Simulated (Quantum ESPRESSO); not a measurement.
# SiC (Moissanite 3C): converging a phonon run

Which settings are enough for the phonons of SiC (Moissanite 3C)?

Method: DFT LDA, scalar-relativistic, plane waves, PseudoDojo norm-conserving pseudopotentials, in Quantum ESPRESSO 7.5.

**What experiment says.**

For SiC, 3C polytype (zincblende) (single crystals from silicon oxide and carbon black reaction at 2800 K, annealed in air), “On melting of silicon carbide under pressure” (2012, arxiv:1210.3244) quotes earlier work: lattice constant a (a of cubic 3C-SiC starting crystals) 4.357 Å [Starting-material characterisation; no method, uncertainty or temperature given].

For SiC, 3C (beta, cubic zinc blende) (literature average; scatter up to 0.2), “Infrared properties of SiC particles” (1999, arxiv:astro-ph/9903031) quotes earlier work: ε∞ (high-frequency dielectric constant) 6.49 [average of published experimental values; polytype label garbled in the row, 3C inferred …].

For SiC, beta-SiC (3C, zinc blende) (near-stoichiometric polycrystalline SiC fibers (Hi-S, SA, Sylramic; C/Si below 1.1), cross sections, 300 K), “Non-Destructive Mechanical Characterization of Sic Fibers by Raman Spectroscopy” (2007, arxiv:cond-mat/0701342) gives, by micro-Raman backscattering, 514.5 nm: Raman mode (TO at Gamma (degenerate TO1/TO2), approximate peak position) about 796 cm⁻¹ [polymer-derived SiC fibers with excess carbon and stacking disorder; satellite line near …].

For SiC, 3C (zinc blende) (high-purity CVD 3C-SiC wafer, 292 K), “Optical properties of silicon carbide for astrophysical applications I. New laboratory infrared reflectance spectra and optical constants” (2008, arxiv:0803.1210) gives, by FTIR reflectance, classical dispersion analysis: infrared mode (TO at Gamma) about 797.5 cm⁻¹ [TO position from reflectance band and dispersion fit; imperfect surface polish].

Most raw output is cut from this account.

### 1. Starting point

The structure is cubic, space group F-43m (No. 216). The conventional cell has a = 4.358 Å, b = 4.358 Å, c = 4.358 Å, α = 90.00°, β = 90.00°, γ = 90.00°. Nearest to Si lie 4 C at 1.89 Å. Nearest to C lie 4 Si at 1.89 Å. Farther neighbours are not listed.

Structure file:

```cif
data_structure
_symmetry_space_group_name_H-M 'F-43m'
_symmetry_Int_Tables_number 216
_cell_length_a 4.3580
_cell_length_b 4.3580
_cell_length_c 4.3580
_cell_angle_alpha 90.000
_cell_angle_beta 90.000
_cell_angle_gamma 90.000
_cell_volume 82.77
loop_
_atom_site_label
_atom_site_type_symbol
_atom_site_symmetry_multiplicity
_atom_site_Wyckoff_symbol
_atom_site_fract_x
_atom_site_fract_y
_atom_site_fract_z
_atom_site_occupancy
Si1 Si 4 a 0.00000 0.00000 0.00000 1
C1 C 4 d 0.25000 0.25000 0.75000 1
```

### 2. A first look

A cheap run with smearing and empty bands tells whether the crystal has a gap, which decides between fixed occupations and smearing later on.

probe.in

```
&control
   calculation = 'scf'
   prefix = 'x'
   outdir = './tmp'
   pseudo_dir = './pseudo'
   tprnfor = .true.
   tstress = .true.
   verbosity = 'high'
/
&system
   ibrav = 0
   nat = 2
   ntyp = 2
   ecutwfc = 90.0
   occupations = 'smearing'
   smearing = 'gaussian'
   degauss = 0.01
/
&electrons
   conv_thr = 1.0d-07
   mixing_beta = 0.7
   electron_maxstep = 100
/
ATOMIC_SPECIES
 Si     28.0850  Si.upf
 C      12.0110  C.upf
CELL_PARAMETERS angstrom
    -2.179000000    0.000000000    2.179000000
     0.000000000    2.179000000    2.179000000
    -2.179000000    2.179000000    0.000000000
ATOMIC_POSITIONS crystal
 Si     0.000000000   0.000000000   0.000000000
 C      0.250000000   0.250000000   0.250000000
K_POINTS automatic
 8 8 8 0 0 0
```

The run is started by

```bash
> OMP_NUM_THREADS=1 mpirun -n 4 pw.x -nk 4 -in probe.in > probe.out
```

It took 2.6 s on 4 MPI ranks of Arm Neoverse V2, shared host.

This step gave:

```
volume per atom   : 10.35 Å³
pressure          : -4.887 GPa
gap on the k-mesh : 1.328 eV
```

A gap of 1.3 eV opens on this mesh, so the crystal is taken as an insulator; the start stands at -4.9 GPa.

### 3. Relaxation

The relaxation runs at a cutoff a fifth above that of the response, since stress converges more slowly with the basis than frequencies do. Forces and stress are brought to rest with tight thresholds.

relax.in

```
&control
   calculation = 'vc-relax'
   prefix = 'x'
   outdir = './tmp'
   pseudo_dir = './pseudo'
   tprnfor = .true.
   tstress = .true.
   forc_conv_thr = 2.0d-05
   etot_conv_thr = 1.0d-07
   nstep = 40
/
&system
   ibrav = 0
   nat = 2
   ntyp = 2
   ecutwfc = 108
   occupations = 'fixed'
   nbnd = 6
/
&electrons
   conv_thr = 1.0d-11
   mixing_beta = 0.7
   electron_maxstep = 100
/
&ions
/
&cell
   press_conv_thr = 0.2
/
ATOMIC_SPECIES
 Si     28.0850  Si.upf
 C      12.0110  C.upf
CELL_PARAMETERS angstrom
    -2.179000000    0.000000000    2.179000000
     0.000000000    2.179000000    2.179000000
    -2.179000000    2.179000000    0.000000000
ATOMIC_POSITIONS crystal
 Si     0.000000000   0.000000000   0.000000000
 C      0.250000000   0.250000000   0.250000000
K_POINTS automatic
 10 10 10 0 0 0
```

The run is started by

```bash
> OMP_NUM_THREADS=1 mpirun -n 4 pw.x -nk 4 -in relax.in > relax.out
```

Run time: 22 s. Hardware: 4 MPI ranks; 89 s of CPU time.

The steps of the relaxation:

| step | energy less that of the first step (eV) | largest force (eV/Å) | pressure (GPa) | volume (Å³) |
| --- | --- | --- | --- | --- |
| 1 | 0.0000 | 0.0000 | -4.90 | 20.69 |
| 2 | -0.0070 | 0.0000 | 0.61 | 20.18 |
| 3 | -0.0071 | 0.0000 | -0.02 | 20.23 |
| 4 | -0.0071 | 0.0000 | 0.00 | 20.23 |
| 5 | -0.0071 | 0.0000 | 0.00 | 20.23 |

| conventional cell, symmetrised | before | after | change |
| --- | --- | --- | --- |
| a (Å) | 4.358 | 4.326 | -0.7 % |
| b (Å) | 4.358 | 4.326 | -0.7 % |
| c (Å) | 4.358 | 4.326 | -0.7 % |
| volume (Å³/atom) | 10.35 | 10.12 | -2.2 % |

Final coordinates:

```
CELL_PARAMETERS angstrom
-2.16277 0.00000 2.16277
0.00000 2.16277 2.16277
-2.16277 2.16277 0.00000
ATOMIC_POSITIONS crystal
Si 0.00000 0.00000 0.00000
C 0.25000 0.25000 0.25000
```

The last row of the table of steps is pw.x's closing run on a basis chosen anew for the final cell, so its energy can jump.

Numbers from this step:

```yaml
volume_per_atom: 10.12 Å³
pressure: 0.004 GPa
gap_on_the_k_mesh: 1.311 eV
```

The volume changes by -2.2 % from the cell with which this run began.

### 4. Ground state

Perturbation theory inherits every error of the wavefunctions, so the threshold is set near the limit of the arithmetic. With a gap, occupations are fixed, which also allows the response to an electric field.

scf.in

```
&control
   calculation = 'scf'
   prefix = 'x'
   outdir = './tmp'
   pseudo_dir = './pseudo'
   tprnfor = .true.
   tstress = .true.
/
&system
   ibrav = 0
   nat = 2
   ntyp = 2
   ecutwfc = 90.0
   occupations = 'fixed'
   nbnd = 6
/
&electrons
   conv_thr = 1.0d-12
   mixing_beta = 0.7
   electron_maxstep = 100
/
ATOMIC_SPECIES
 Si     28.0850  Si.upf
 C      12.0110  C.upf
CELL_PARAMETERS angstrom
    -2.162766515    0.000000000    2.162766515
     0.000000000    2.162766515    2.162766515
    -2.162766515    2.162766515    0.000000000
ATOMIC_POSITIONS crystal
 Si     0.000000000   0.000000000   0.000000000
 C      0.250000000   0.250000000   0.250000000
K_POINTS automatic
 12 12 12 0 0 0
```

The run is started by

```bash
> OMP_NUM_THREADS=1 mpirun -n 4 pw.x -nk 4 -in scf.in > scf.out
```

Wall time 8.3 s (4 MPI ranks).

Read from the output:

```yaml
pressure: 0.006000 GPa
```

The cell stands at 0.0060 GPa, close enough for phonons.

### 5. Zone-centre response

At q = 0 one unit cell holds all displacements; symmetry groups them into irreducible representations that are solved one by one. The response to a field gives ε∞ and the Born charges, which polar modes need.

ph.in

```
phonons
&inputph
   prefix = 'x'
   outdir = './tmp'
   fildyn = 'g.dyn'
   tr2_ph = 1.0d-18
   epsil = .true.
/
0.000000000000 0.000000000000 0.000000000000
```

The run is started by

```bash
> OMP_NUM_THREADS=1 mpirun -n 4 ph.x -nk 4 -in ph.in > ph.out
```

It took 57 s on 4 MPI ranks.

Read from the output:

| Quantity | Value |
| --- | --- |
| miss of the charge sum rule | 0.001520 e |
| largest acoustic frequency at the zone centre before the sum rule | -0.95 cm⁻¹ |
| highest optical zone-centre mode (no LO-TO term) | 798.1 cm⁻¹ |
| lowest optical zone-centre mode | 798.1 cm⁻¹ |
| mean high-frequency dielectric constant | 6.879 |
| largest Born charge in size (third of the trace) | 2.724 e |

Born charge (rows field, columns displacement), before the sum rule (e), principal values of the symmetric part by kind of site:

| atom | atoms with these values | low | middle | high | mean |
| --- | --- | --- | --- | --- | --- |
| Si1 | 1 | 2.72 | 2.72 | 2.72 | 2.72 |
| C2 | 1 | -2.72 | -2.72 | -2.72 | -2.72 |

In full for Si1:

```
2.72 0.00 0.00
0.00 2.72 0.00
0.00 0.00 2.72
```

High-frequency dielectric tensor:

```
6.88 0.00 0.00
0.00 6.88 0.00
0.00 0.00 6.88
```

The acoustic modes at Γ come out as far as 0.9 cm⁻¹ from zero, where they should vanish, a small numerical error; the Born charges miss their sum rule by 0.0015 e, which is good.

### 6. Modes with the sum rule

A rigid shift of the crystal must cost nothing, but grids and finite bases break this; the acoustic sum rule is imposed before the matrix is diagonalised again. With Born charges the intensities follow, and the static dielectric tensor.

dynmat.in

```
&input
   fildyn = 'g.dyn'
   asr = 'simple'
   fileig = 'dynmat.eig'
   lperm = .true.
/
```

The run is started by

```bash
> dynmat.x -in dynmat.in > dynmat.out
```

It took 0.47 s on 1 thread.

Read from the output:

| Quantity | Value |
| --- | --- |
| mean static dielectric constant | 10.24 |

Unit eigenvectors of the mass-weighted matrix after the sum rule; no LO-TO term. The modes at Γ (shares of kinetic energy by element, %):

| mode | frequency (cm⁻¹) | symmetry | Si % | C % |
| --- | --- | --- | --- | --- |
| 1 | 0.0 | acoustic | 70 | 30 |
| 2 | 0.0 | acoustic | 70 | 30 |
| 3 | 0.0 | acoustic | 70 | 30 |
| 4 | 798.1 | T2 | 30 | 70 |
| 5 | 798.1 | T2 | 30 | 70 |
| 6 | 798.1 | T2 | 30 | 70 |

Displacements in mode 6 (798.1 cm⁻¹), the largest set to 1:
```
Si1 -0.43  0.00  0.00
C2   1.00  0.00  0.00
```

Degenerate modes summed, no LO-TO term. Infrared lines, with heights relative to the strongest:

| position (cm⁻¹) | lines merged | label | IR intensity, relative |
| --- | --- | --- | --- |
| 798 | 3 | T2 | 100 |

Static dielectric tensor (ions relaxed, fixed cell):

```
10.24  0.00  0.00
 0.00 10.24  0.00
 0.00  0.00 10.24
```

The rule moves no optical mode by more than 0.1 cm⁻¹.

### 7. Modes along a direction of q (1 0 0)

A longitudinal polar mode sets up a macroscopic field that stiffens it; the term hangs on the direction from which q goes to zero.

dynmat.in

```
&input
   fildyn = 'g.dyn'
   asr = 'simple'
   fileig = 'dynmat.eig'
   q(1) = 1.0
   q(2) = 0.0
   q(3) = 0.0
/
```

The run is started by

```bash
> dynmat.x -in dynmat.in > dynmat.out
```

Run time: 0.47 s. Hardware: 1 thread.

Numbers from this step:

```yaml
highest_mode_moved_by_the_lo_to_term: 973.9 cm⁻¹
```

Zone-centre frequencies as printed; negative means imaginary. Modes:

| mode | frequency (cm⁻¹) |
| --- | --- |
| 1 | 0 |
| 2 | 0 |
| 3 | 0 |
| 4 | 798.1 |
| 5 | 798.1 |
| 6 | 973.9 |

The field moves one mode, from 798 to 974 cm⁻¹; the others stay.

### 8. Ground state, k mesh 4×4×4

The response is a sum over the zone, so the k mesh is scanned at a fixed cell.

scf.in: that of step 4 with these lines changed.

```diff
@@ -32,2 +32,2 @@
 K_POINTS automatic
- 12 12 12 0 0 0
+ 4 4 4 0 0 0
```

The run is started by

```bash
> OMP_NUM_THREADS=1 mpirun -n 4 pw.x -nk 4 -in scf.in > scf.out
```

Elapsed: 1.6 s, on 4 MPI ranks.

### 9. Zone-centre response, k mesh 4×4×4

It starts from a fresh copy of the ground state of step 8.

ph.in: that of step 5 with these lines changed.

```diff
@@ -4,3 +4,3 @@
    outdir = './tmp'
-   fildyn = 'g.dyn'
+   fildyn = 's.dyn'
    tr2_ph = 1.0d-18
```

The run is started by

```bash
> OMP_NUM_THREADS=1 mpirun -n 4 ph.x -nk 4 -in ph.in > ph.out
```

It took 8.3 s on 4 MPI ranks; 33 s of CPU time.

### 10. Self-consistent run for the response, k mesh 6×6×6

scf.in: that of step 8 with these lines changed.

```diff
@@ -32,2 +32,2 @@
 K_POINTS automatic
- 4 4 4 0 0 0
+ 6 6 6 0 0 0
```

The run is started by

```bash
> OMP_NUM_THREADS=1 mpirun -n 4 pw.x -nk 4 -in scf.in > scf.out
```

Run time: 2.5 s. Hardware: 4 MPI ranks; 9.5 s of CPU time.

### 11. Linear response at Γ, k mesh 6×6×6

It starts from a fresh copy of the ground state of step 10.

ph.in is that of step 9.

The run is started by

```bash
> OMP_NUM_THREADS=1 mpirun -n 4 ph.x -nk 4 -in ph.in > ph.out
```

Elapsed: 14 s, on 4 MPI ranks.

### 12. Ground state, k mesh 8×8×8

scf.in: that of step 10 with these lines changed.

```diff
@@ -32,2 +32,2 @@
 K_POINTS automatic
- 6 6 6 0 0 0
+ 8 8 8 0 0 0
```

The run is started by

```bash
> OMP_NUM_THREADS=1 mpirun -n 4 pw.x -nk 4 -in scf.in > scf.out
```

Run time: 3.4 s. Hardware: 4 MPI ranks.

### 13. Linear response at Γ, k mesh 8×8×8

It starts from a fresh copy of the ground state of step 12.

ph.in is that of step 11.

The run is started by

```bash
> OMP_NUM_THREADS=1 mpirun -n 4 ph.x -nk 4 -in ph.in > ph.out
```

Run time: 26 s. Hardware: 4 MPI ranks.

### 14. Self-consistent run for the response, k mesh 10×10×10

scf.in: that of step 12 with these lines changed.

```diff
@@ -32,2 +32,2 @@
 K_POINTS automatic
- 8 8 8 0 0 0
+ 10 10 10 0 0 0
```

The run is started by

```bash
> OMP_NUM_THREADS=1 mpirun -n 4 pw.x -nk 4 -in scf.in > scf.out
```

Wall time 4.8 s (4 MPI ranks); 19 s of CPU time.

### 15. Zone-centre response, k mesh 10×10×10

It starts from a fresh copy of the ground state of step 14.

ph.in is that of step 13.

The run is started by

```bash
> OMP_NUM_THREADS=1 mpirun -n 4 ph.x -nk 4 -in ph.in > ph.out
```

Wall time 40 s (4 MPI ranks).

### 16. Linear response at Γ, k mesh 12×12×12

It starts from a fresh copy of the ground state of step 4.

ph.in is that of step 15.

Elapsed: 57 s, on 4 MPI ranks.

The highest optical mode without the LO-TO term lies at 798.1 cm⁻¹, -0.0 from the run before.

### 17. Self-consistent run for the response, k mesh 14×14×14

scf.in: that of step 14 with these lines changed.

```diff
@@ -32,2 +32,2 @@
 K_POINTS automatic
- 10 10 10 0 0 0
+ 14 14 14 0 0 0
```

The run is started by

```bash
> OMP_NUM_THREADS=1 mpirun -n 4 pw.x -nk 4 -in scf.in > scf.out
```

It took 12 s on 4 MPI ranks; 47 s of CPU time.

### 18. Linear response at Γ, k mesh 14×14×14

It starts from a fresh copy of the ground state of step 17.

ph.in is that of step 16.

The run is started by

```bash
> OMP_NUM_THREADS=1 mpirun -n 4 ph.x -nk 4 -in ph.in > ph.out
```

Run time: 82 s. Hardware: 4 MPI ranks.

The highest optical mode without the LO-TO term lies at 798.1 cm⁻¹, +0.0 from the run before.

### 19. Ground state, k mesh 16×16×16

scf.in: that of step 17 with these lines changed.

```diff
@@ -32,2 +32,2 @@
 K_POINTS automatic
- 14 14 14 0 0 0
+ 16 16 16 0 0 0
```

The run is started by

```bash
> OMP_NUM_THREADS=1 mpirun -n 4 pw.x -nk 4 -in scf.in > scf.out
```

The job ended after 14 s (4 MPI ranks).

### 20. Zone-centre response, k mesh 16×16×16

It starts from a fresh copy of the ground state of step 19.

ph.in is that of step 18.

The run is started by

```bash
> OMP_NUM_THREADS=1 mpirun -n 4 ph.x -nk 4 -in ph.in > ph.out
```

Elapsed: 1.9 min, on 4 MPI ranks.

The highest optical mode without the LO-TO term lies at 798.1 cm⁻¹, +0.0 from the run before.

### 21. The series together: k divisions

No sum rule. Series, by row:

| k divisions (longest) | mode 1 (cm⁻¹) | mode 2 (cm⁻¹) | mode 3 (cm⁻¹) | mode 4 (cm⁻¹) | mode 5 (cm⁻¹) | mode 6 (cm⁻¹) | mean ε∞ | pressure (GPa) | CPU time (s) |
| --- | --- | --- | --- | --- | --- | --- | --- | --- | --- |
| 4 | 0.51 | 0.51 | 0.51 | 800.8 | 800.8 | 800.8 | 9.313 | 0.41 | 38.8 |
| 6 | -0.99 | -0.99 | -0.99 | 798.5 | 798.5 | 798.5 | 7.466 | 0.05 | 66.5 |
| 8 | -0.74 | -0.74 | -0.74 | 798.2 | 798.2 | 798.2 | 7.021 | 0.01 | 117.9 |
| 10 | 0.93 | 0.93 | 0.93 | 798.1 | 798.1 | 798.1 | 6.908 | 0.01 | 177.1 |
| 12 | -0.95 | -0.95 | -0.95 | 798.1 | 798.1 | 798.1 | 6.879 | 0.01 | 261.7 |
| 14 | 0.97 | 0.97 | 0.97 | 798.1 | 798.1 | 798.1 | 6.872 | 0.01 | 372 |
| 16 | 1.52 | 1.52 | 1.52 | 798.1 | 798.1 | 798.1 | 6.87 | 0.01 | 516.8 |

Shifts of the modes along the series. Frequency less that of the tightest run, optical mode 1 against k divisions:

| k divisions | frequency less that of the tightest run, optical mode 1 (cm⁻¹) |
| --- | --- |
| 4.00 | 2.66 |
| 6.00 | 0.39 |
| 8.00 | 0.06 |
| 10.00 | 0.01 |
| 12.00 | 0 |
| 14.00 | 0 |
| 16.00 | 0 |

The optical modes lie up to 2.7 cm⁻¹ from the reference run of the series, and 0.00 cm⁻¹ in the run next to it. These are the frequencies of ph.x before the sum rule.

### 22. Outcome

```json
{
  "space group after relaxation": "F-43m",
  "volume per atom": "10.1 Å³",
  "gap on the k-mesh": "1.31 eV",
  "highest optical zone-centre mode (no LO-TO term)": "798.1 cm⁻¹",
  "highest mode moved by the LO-TO term": "973.9 cm⁻¹",
  "mean high-frequency dielectric constant": "6.88",
  "largest Born charge in size (third of the trace)": "2.72 e",
  "mean static dielectric constant": "10.2",
  "imaginary optical modes at the zone centre (no q mesh in this session)": "none",
  "shift between the two tightest values of k divisions": "0 cm⁻¹"
}
```

In words: The step to the tightest k divisions moves no mode (acoustic ones at Γ apart) by more than 0.05 cm⁻¹, and from k divisions 6 on these modes hold within 1 cm⁻¹ of the tightest run. Over the series in k divisions the highest listed mode runs from 798.1 to 800.8 cm⁻¹ and the CPU time spans a factor of 13. At the LDA level the optical modes of SiC (Moissanite 3C) at the zone centre (no LO-TO term) lie at 798 cm⁻¹. Along the directions run, the highest mode that the macroscopic field moves lies at 974 cm⁻¹. Lattice motion raises the mean dielectric constant from 6.879 to 10.24. The Lyddane-Sachs-Teller relation holds: (ωLO/ωTO)² is 1.49 and ε₀/ε∞ is 1.49. These are harmonic frequencies at zero temperature: anharmonic shifts and linewidths and thermal expansion are left out.

Calculation against experiment:

| quantity | measured | LDA PseudoDojo norm-conserving, Quantum ESPRESSO |
| --- | --- | --- |
| lattice constant a (Å) | 4.357 | 4.326 (-0.7 %) |
| ε∞ (mean of the tensor) | 6.49 | 6.88 (+6.0 %) |
| Raman mode, TO at Gamma (degenerate … (cm⁻¹) | 796 | 798 (+0.3 %) |
| infrared mode, TO at Gamma (cm⁻¹) | 797.5 | 798 (+0.1 %) |

Measured values from arxiv:1210.3244 (2012), arxiv:astro-ph/9903031 (1999), arxiv:cond-mat/0701342 (2007) and arxiv:0803.1210 (2008).

**Verdict.** The lattice constant a is off by -0.7 %: fair agreement. The ε∞ is off by +6.0 %: good agreement. The Raman mode is off by +0.3 %: good agreement. The infrared mode is off by +0.1 %: good agreement. The grades are ours: good and fair within 0.7 and 1.5 % for the lattice constant a, 7 and 18 % for the ε∞, 3 and 7 % for the Raman mode and 3 and 7 % for the infrared mode. For lattice constants, Raman mode and infrared mode the calculation has a static lattice, without zero-point motion or thermal expansion (measured at up to 300 K).

[Host names and launcher messages were left out of these logs when they were recorded.]

[Logs are printed without paths, hosts, clocks, repeated set-up lines and the standing remarks that a program may print on its own settings, such as how far it seeks lower states.]

[Hosts, paths, dates, database ids (printed as entryN), source tags and the programs' standing remarks are cut or masked in the printed files.]
